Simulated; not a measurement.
# Charge state +1 of H_Br in Li6MgBr8 (Fm-3m), part 2 of 2

How does the lattice of Li6MgBr8 (Fm-3m) respond to H_Br at charge +1, and which states lie at the filling edge? The model is a cell of 60 host atoms with 1 Br taken out and 1 H put in.

Plane-wave PAW DFT, PBEsol; relaxation and single points of a defect supercell at fixed charge in a uniform background.

So far: The structure; Geometry, PBEsol.

## (3) Single point on the relaxed structure

Level of this step: plane-wave PAW DFT, PBEsol; single point of a charged defect supercell on the structure relaxed with PBEsol.

Defect states can disperse in a cell of this size, so the energy is taken again at a 2×2×2 shifted mesh, on the relaxed structure. This run also reports how far each state near the gap is spread, and the spin density at the nuclei.

The sampling is now a 2×2×2 shifted mesh.

Input file qp1_M1.point/input.yaml:

```yaml
crystal:
  checkpoint: "../qp1_M1.relax.run"
  host: checkpoint
total_charge: 1
basis:
  ecutwfc: 420
  xc_grid: 2
hamiltonian:
  xc: pbesol
kpoints:
  mp_grid: { grid: [2, 2, 2], shift: [0.5, 0.5, 0.5] }
magnetization:
  spin_polarized: true
  initial_magnetization: 1
  spin_locking: { lock_magnetization: hard }
scf:
  occupations: { method: fermi_dirac, width: 0.01 }
  max_iter: 80
output:
  forces: true
  eigenvalues: true
  charged_corrections:
    epsilon: 3.52
    static_epsilon: 11.03
    defect_position: [0.5, 0.5, 0.755052]
  eigenstates: { localisation: true }
  populations: true
  efg: {}
  band_densities: [{ bands: [v1, v1] }, { bands: [c1, c1] }]
  write_density: true
  write_potential: true
  volumetric_format: npy
checkpoint:
  read: "../qp1_M1.relax.run"
  write: "../qp1_M1.point.run"
  compress: false
  write_wavefunctions: false
  write_every: 100000
```

Run with:

```
dft run input.yaml --threads 4 --pin off --max-ram 7536MiB --backend cpu --events-out ev --progress --plain --runs-dir out
```

Numbers of over 12 decimals in the logs are rounded to 6 here.

Output:

```text
[...]
crystal.checkpoint: the structure is that of <dir>, a `relax` run, at its step 18: its result, under pbesol at a charge of 1 e; 60 atoms read, 0 with a starting moment; crystal.structure_sha256 for this input is
[...]
Crystal: 60 atoms, lattice volume = 1276.281 Å³
Basis set: ecut = 420 eV, 24885 PW (Γ), exchange–correlation on 150×150×150 points (8 copies of the dense FFT grid, shifted against one another)
Bands: 225, of which v1, the nominal top of the filled ones, is band 165 counted from 1 (164 counted from 0)
Symmetry: 1 space group operations
[...]
k-points: 4 of 8 (time reversal used)
[...]
Starting moments: Σ|m| = 1 μB on 60 of 60 sites; this step starts from the density that it was given
[...]
iter 1 solved again at ethr=5.60e-7 eV; its pass at ethr=3.10e-3 eV (dr2=1.84e-3 eV) is discarded
[...]
SCF iter   5: F=-97459.521424 eV  HF=-97459.521424 eV  |F-HF|=7.13e-10  |Δ(HF+E_count)|=   6.33e-8  Δρ=4.45e-7 (↑4.19e-7 ↓4.45e-7)  dr2=1.57e-8  dr2_m=1.54e-10  M=1.000 μB ∫|m|=1.049 μB  ethr=3.04e-11  ⟨swp⟩=30.6  Hψ=16433  notcnv=0
SCF 1 converged in 5 iterations: F = -97459.521424 eV  dr2 = 1.57e-8
[...]
SCF converged after 5 iterations
Magnetization: 1.0000 μB (165.0000 up, 164.0000 down)
Absolute magnetization: 1.0424 μB (∫|ρ↑−ρ↓|, with the PAW one-centre terms)
[...]
Per-site moments (μB) at R_I (Å): [(-2.4831033719568457e-6, 1.116023), (4.1623929565139175e-5, 1.033726), (0.000286806, 1.109232), [... 57 left out ...]
Free energy (F): -97459.521424 eV
[...]
Internal energy: -97459.521424 eV  (E = F + TS)
E sigma→0 (E₀):  -97459.521424 eV
Fermi energy:    3.289044 (↑ 4.988557, ↓ 3.072264) eV
[...]
--- Forces (eV/Å), atoms counted from 1 ---
  atom   1  Li    -0.00033750     0.00018743     0.00005572
  atom   2  Li     0.00081727     0.00133175     0.00129100
  [... 4 atoms left out ...]
  atom   7  Li     0.00209569     0.00126187     0.00094863
  [... 4 atoms left out ...]
  atom  12  Li    -0.00204533    -0.00038609    -0.00172233
  [... 3 atoms left out ...]
  atom  16  Li    -0.00172356    -0.00065079    -0.00039279
  [... 11 atoms left out ...]
  atom  28  Mg    -0.00235823    -0.00090621     0.00250069
  [... 11 atoms left out ...]
  atom  40  Br    -0.00290183     0.00033549    -0.00471939
  [... 1 atom left out ...]
  atom  42  Br     0.00452357     0.00351437    -0.00079468
  [... 5 atoms left out ...]
  atom  48  Br     0.00656419    -0.00620680     0.00342553
  [... 3 atoms left out ...]
  atom  52  H     -0.00290062     0.00467322    -0.00502563
  [... 6 atoms left out ...]
  atom  59  Br     0.00314970     0.00257485     0.00133391
  [... 1 atom left out ...]
  max |Σ_I F_I| component: 7.08e-5 eV/Å
--- PAW observables at the nuclei: V_zz in 10²¹ V/m², potentials from the cell's mean, atoms counted from 1 ---
  [... 2 lines on atoms farther from the defect left out ...]
  atom   2  Li V_zz =    +0.073551   η = 0.2086   by run symmetry: allowed
            electrostatic potential = -165.613224 V   contact ρ = 92.837946 e/Å³   contact ρ_s (e/Å³): all electrons -0.000194, valence -0.000194
  [... 8 lines on atoms farther from the defect left out ...]
  atom   7  Li V_zz =    +0.071254   η = 0.2152   by run symmetry: allowed
[...]
atom  12  Li V_zz =    +0.071107   η = 0.2094   by run symmetry: allowed
[...]
atom  16  Li V_zz =    +0.044164   η = 0.6448   by run symmetry: allowed
[...]
atom  28  Mg V_zz =    +0.349122   η = 0.8271   by run symmetry: allowed
[...]
atom  40  Br V_zz =    -3.518214   η = 0.8211   by run symmetry: allowed
[...]
atom  42  Br V_zz =    -3.720710   η = 0.8553   by run symmetry: allowed
[...]
atom  48  Br V_zz =   +21.030847   η = 0.2778   by run symmetry: allowed
[...]
atom  52  H  V_zz =    +0.363676   η = 0.0510   by run symmetry: allowed
[...]
atom  59  Br V_zz =    -3.543259   η = 0.8148   by run symmetry: allowed
[...]
--- Charged-cell corrections in eV (Makov–Payne, q = +1.000 e, ε = 3.520 of the electrons, 11.030 with the ions) ---
[...]
E_corr1          = +0.535018  (monopole, q²α_M/2εL)
  F Makov-Payne    = n/a  (the rows are of the electrons' constant alone; dft place-levels tells what screens the charge)
[...]
--- Band table (eV; the first three rows and the last of 8) ---
[...]
[... further k-points left out ...]
--- Löwdin populations: 60 sites ---
  site symbol       q [e]    m [muB]
     0     Li      2.3906     0.0000
     1     Li      2.3750     0.0019
  [... 4 atoms left out ...]
     6     Li      2.3754     0.0030
  [... 4 atoms left out ...]
    11     Li      2.3752     0.0029
  [... 3 atoms left out ...]
    15     Li      2.3800     0.0045
  [... 11 atoms left out ...]
    27     Mg      8.5685     0.0021
  [... 11 atoms left out ...]
    39     Br      7.5415     0.0197
  [... 1 atom left out ...]
    41     Br      7.5443     0.0041
  [... 5 atoms left out ...]
    47     Br      7.3836     0.2649
  [... 3 atoms left out ...]
    51      H      1.1883     0.6192
  [... 6 atoms left out ...]
    58     Br      7.5406     0.0218
  [... 1 atom left out ...]
  spilling = 0.007230 (of n_electrons = 329.000000)
--- Band densities, each state counted as filled ---
  window                                       electrons  max residual (eV)  cut levels
  bands: [v1, v1]                    1.000000 + 1.000000             2.5e-4           0
  bands: [c1, c1]                    1.000000 + 1.000000             4.1e-4           0
```

Run time: 3.1 min. Hardware: 4 threads of Arm Neoverse V1, shared host; peak memory 5.3 GiB.

In the SCF lines HF is the Harris–Foulkes energy and dr2 the Hartree energy of the density residual, in eV; the loop may stop once dr2 is under the threshold and the program's other checks hold. Hψ counts applications of the Hamiltonian.

Under PBEsol at a 2×2×2 shifted mesh the largest force component on this structure is 0.01 eV/Å.

From eigenstates.tsv, first k-point; energies on the run's zero. The participation number counts the atoms that a state is spread over, of 60; bands count from 0.

```
spin  band  energy (eV)  occupation  participation  largest share on  share
down   158        1.930        1.00           29.3              Br32   0.06
down   159        2.049        1.00           24.0              Br53   0.10
down   160        2.059        1.00           25.0              Br53   0.10
down   161        2.094        1.00           31.0              Br34   0.05
down   162        2.144        1.00           30.2              Br50   0.06
down   163        2.152        1.00           29.8              Br33   0.06
down   164        3.991        0.00            3.0               H52   0.52
down   165        7.449        0.00           37.6              Mg26   0.06
down   166        7.846        0.00           32.6               Li2   0.08
down   167        7.997        0.00           35.9              Mg28   0.09
down   168        8.153        0.00           36.6              Mg28   0.07
  up   159        2.039        1.00           23.3              Br53   0.11
  up   160        2.055        1.00           24.9              Br53   0.10
  up   161        2.092        1.00           31.0              Br30   0.05
  up   162        2.138        1.00           29.1              Br50   0.07
  up   163        2.149        1.00           29.3              Br33   0.06
  up   164        2.585        1.00            3.7               H52   0.38
  up   165        7.384        0.00           34.9               Li2   0.06
  up   166        7.741        0.00           20.0              Mg28   0.14
  up   167        7.888        0.00           29.8               H52   0.10
  up   168        8.092        0.00           46.1              Mg25   0.06
  up   169        8.196        0.00           40.2              Mg26   0.09
```

Under PBEsol at the first k-point of a 2×2×2 shifted mesh, the highest filled state is spin up, spread over 4 of 60 atoms, and the lowest empty one, 1.41 eV above it, is spin down, spread over 3 of 60 atoms.

Löwdin populations of the atoms near the centre, and their excess over far atoms of the same element, which can also hold differences between inequivalent host sites (the log counts sites from 0):

| atom | distance from the centre (Å) | electrons | excess |
| --- | --- | --- | --- |
| H52 | 1.46 | 1.188 | - |
| Li16 | 2.88 | 2.380 | -0.011 |
| Mg28 | 2.89 | 8.568 | -0.001 |
| Li12 | 2.90 | 2.375 | -0.016 |
| Li7 | 2.91 | 2.375 | -0.015 |
| Li2 | 2.95 | 2.375 | -0.016 |
| Br40 | 3.67 | 7.542 | -0.006 |
| Br42 | 3.68 | 7.544 | -0.004 |

The largest moments in the atoms' spheres: H52 0.44, Br48 0.15, Br59 0.02, Br40 0.02, Br31 0.01, Br50 0.01 μB.

Contact couplings A = (2/3) μ0 ge μB gN μN ρs / (2S h), for each element's most abundant magnetic isotope:

```csv
atom,isotope,distance from the centre (Å),contact spin density (e/Å³),A (MHz)
H52,1H,1.46,1.38,915.8
Br48,79Br,3.69,1.27,211.0
Br50,79Br,7.62,0.0998,16.6
Br32,79Br,6.55,0.0226,3.8
Br51,79Br,7.65,0.0222,3.7
Br35,79Br,6.55,0.0215,3.6
Br58,79Br,6.61,0.0201,3.3
Br37,79Br,6.61,0.0190,3.2
Br49,79Br,7.66,0.0111,1.9
Li4,7Li,6.02,0.00495,1.3
```

Spin density in the ac plane at fractional y = 0.500, through the centre, with atoms of Li and Mg and Br and H within 0.45 Å of it.

Ten even steps from '0' (0.00 e/Å³) to '9' (0.54 e/Å³), each cell a mean:
```
000000000000000000001200000000
000000000000000011000110000000
000000000000000125410000000000
000000000000000139920000000000
000000000000000013310000000000
000000000000000000000000000000
000000000000000000000000000000
000000000000000000000000000000
000000000000000000000000000000
000000000000000000000000000000
000000000000000000000000000000
000000000000000000000000000000
000000000000000000000000000000
000000000000000000000000000000
000000000000000000000000000000
000000000000000000000000000000
000000000000000000000000000000
000000000000000000000000000000
000000000000000000000000000000
000000000000000000000000000000
000000000000000000000000000000
000000000000000000000000000000
000000000000000000000001100000
000000000000000000001001100000
```
Columns run along a (10.8 Å), rows up along c (10.8 Å). Atoms in or near the plane, at fractional coordinates: Li at (0.23, 0.75), Li at (0.75, 0.26), Li at (0.25, 0.25), Li at (0.76, 0.74), Mg at (0.00, 0.50), Mg at (0.50, 0.02), Br at (0.26, 0.99), Br at (0.75, 0.50), Br at (0.24, 0.50), Br at (0.74, 0.99), Br at (0.00, 0.25), H at (0.59, 0.85), Br at (0.00, 0.74), Br at (0.50, 0.26).

Electrostatic potential energy in the ac plane at fractional y = 0.500, through the centre, with atoms of Li and Mg and Br and H within 0.45 Å of it. With pseudopotentials it is smooth inside the atoms' cores, unlike the true potential.

Values in eV, 13 rows by 16 columns, each cell a mean:
```
  9   9   4 -34 -54 -11   3 -12 -14   1  -1 -46 -47  -2   8   9
  7   8   7   4   2   6   7   6   4 -18   1   3   3   7   8   7
-37  -2   3 -10  -5   5   7   8   7  -1   4  -1 -10   2   2 -30
-61  -9   1 -20 -12   4   7   8   8   8   5  -8 -24  -2  -1 -53
 -4   5   6   4   4   7   8   8   8   8   7   4   3   6   6  -1
-14   2   3 -22 -25   3   8   9   9   9   6 -19 -29   0   4  -9
-55  -5  -4 -59 -63  -6   8   9   9   9   2 -53 -66 -14   0 -42
 -7   3   5  -8 -10   5   9   9   8   9   7  -6 -11   3   4  -4
-12   4   6   2   2   6   6  -9 -15   4   6   1  -1   5   5  -8
-65 -10   4 -17 -21   2   0 -57 -67 -11   4 -16 -23   1  -2 -57
-25   2   6  -2  -3   5   5 -17 -23   2   6   1  -1   5   5 -19
  8   9   8   4   2   6   4  -4  -6   3   6   3   2   7   8   8
  9   9   4 -36 -56 -13  -1 -46 -53  -4  -2 -48 -50  -3   8   9
```
Columns run along a (10.8 Å; values clipped at the 3rd and 97th percentile), rows up along c (10.8 Å). Atoms in or near the plane, at fractional coordinates: Li at (0.23, 0.75), Li at (0.75, 0.26), Li at (0.25, 0.25), Li at (0.76, 0.74), Mg at (0.00, 0.50), Mg at (0.50, 0.02), Br at (0.26, 0.99), Br at (0.75, 0.50), Br at (0.24, 0.50), Br at (0.74, 0.99), Br at (0.00, 0.25), H at (0.59, 0.85), Br at (0.00, 0.74), Br at (0.50, 0.26).

Valence density in the ac plane at fractional y = 0.500, through the centre, with atoms of Li and Mg and Br and H within 0.45 Å of it. It is the smooth field of the valence electrons, not physical close to the nuclei.

Ten steps, logarithmic in the rise over the least value, from '_' (0 e/Å³) to '@' (20 e/Å³), each cell a mean:
```
________..--==----==--::..::++++--....::----::----::..______
________..::--------::..______........::::--------..________
__________....::::....__________..::::::..::::::..__________
::::..__________________________::----::..____________....::
----::..____::::..______________........____..::____..::----
::----::..::**##--________________________::**##--....--==--
::----::....++**--________________________::++**--__..--==--
----::..______..____________________________....____..::----
::::..______......________________________......______....::
....____....::::::....__________________..::::::::..______..
++--....::----====--::________________..::--====--::..__..==
@@##::..::----::----::..______________..----::::==--....==@@
@@**....::----------::..______________..--==----==--....==%%
--..____..::------::..________________..::--------::..__..::
....______....::....________....________....::....______....
--::....________________..::::--::..__________________..::--
==--::..____..--::____..::--==------..____::==--____..::--==
::----::..__++##**..__..--==--::----::..__==##**..__..--==::
--==--..____--**==..__..::------==--..____::++==____..::----
----::..______..________..::------::..________________..::--
....______________________..::::....____________________....
__________....::::::..____..::::..____....::::::..__________
________..::--------::....==%%%%++......----------..________
________..--==----==--::..++@@@@##....::----::----::..______
```
Columns run along a (10.8 Å), rows up along c (10.8 Å). Atoms in or near the plane, at fractional coordinates: Li at (0.23, 0.75), Li at (0.75, 0.26), Li at (0.25, 0.25), Li at (0.76, 0.74), Mg at (0.00, 0.50), Mg at (0.50, 0.02), Br at (0.26, 0.99), Br at (0.75, 0.50), Br at (0.24, 0.50), Br at (0.74, 0.99), Br at (0.00, 0.25), H at (0.59, 0.85), Br at (0.00, 0.74), Br at (0.50, 0.26).

From the caveats of place-levels on the PBEsol run of this state at a 2×2×2 shifted mesh, each cut to its opening words:

- charge +1 (1 μB): flagged: stability check not made

## (4) Summary of results

```yaml
charge: +1
total_moment: 1.00 μB, locked in the input
energy_gained_in_the_first_finished_relaxation_of_this_state_as_set_up: 0.77 eV, from the randomly displaced start
largest_displacement_from_the_ideal_sites: 1.46 Å
neighbours_of_h52: Mg 2.09, Br 2.23, Li 2.24, Br 3.16, Br 3.19, Li 3.25, Li 3.29 Å
correction_by_place_levels_image_charge_and_alignment_pbesol: -0.03 eV
move_of_h52_off_its_site: 1.46 Å
highest_filled_state_at_the_first_k_point: spin up, spread over 4 of 60 atoms
lowest_empty_state_at_the_first_k_point: 1.41 eV above it, spin down, spread over 3 of 60 atoms
largest_moment_in_an_atom_s_sphere: 0.44 μB on H52
largest_contact_hyperfine_coupling: 916 MHz (1H, H52)
```

What this shows: At charge +1 the cell relaxes by 0.77 eV from its start (a figure that depends in part on that start) in its first finished relaxation; after the last one (PBEsol) atoms stand up to 1.46 Å from the ideal sites; at the first k-point the highest filled state is spread over 4 of 60 atoms and the lowest empty one lies 1.41 eV above it. place-levels (PBEsol) holds charge +1 at 1 μB, and puts (+1/0) at 0.46 eV above the valence top, with a gap of 4.68 eV. The energy fell by 0.769 eV from the randomly displaced start; against the sites as typed, H52 ends farthest off, by 1.46 Å, once the mean shift is taken out. H52 ends 1.46 Å from where it was put, so the defect's name tells the start alone. Against a neutral run at the same places, place-levels reads the difference in charge as narrow (0.90 Å where it is widest against the cell, wide from 1.88 Å); the carrier so read can be that of either run. Limits: PBEsol makes the gap too small and tends to spread out bound carriers.

[Logs are printed without paths, hosts, clocks, repeated set-up lines and the standing remarks that a program may print on its own settings, such as how far it seeks lower states.]

[Hosts, paths, dates, database ids (printed as entryN), source tags and the programs' standing remarks are cut or masked in the printed files.]

[A defect's name tells the site on which it was built; relaxed atoms can leave that site.]

[For some hosts the program warned that the k-mesh of the response run may be too coarse for force constants and the static dielectric constant; such warnings are not shown here.]
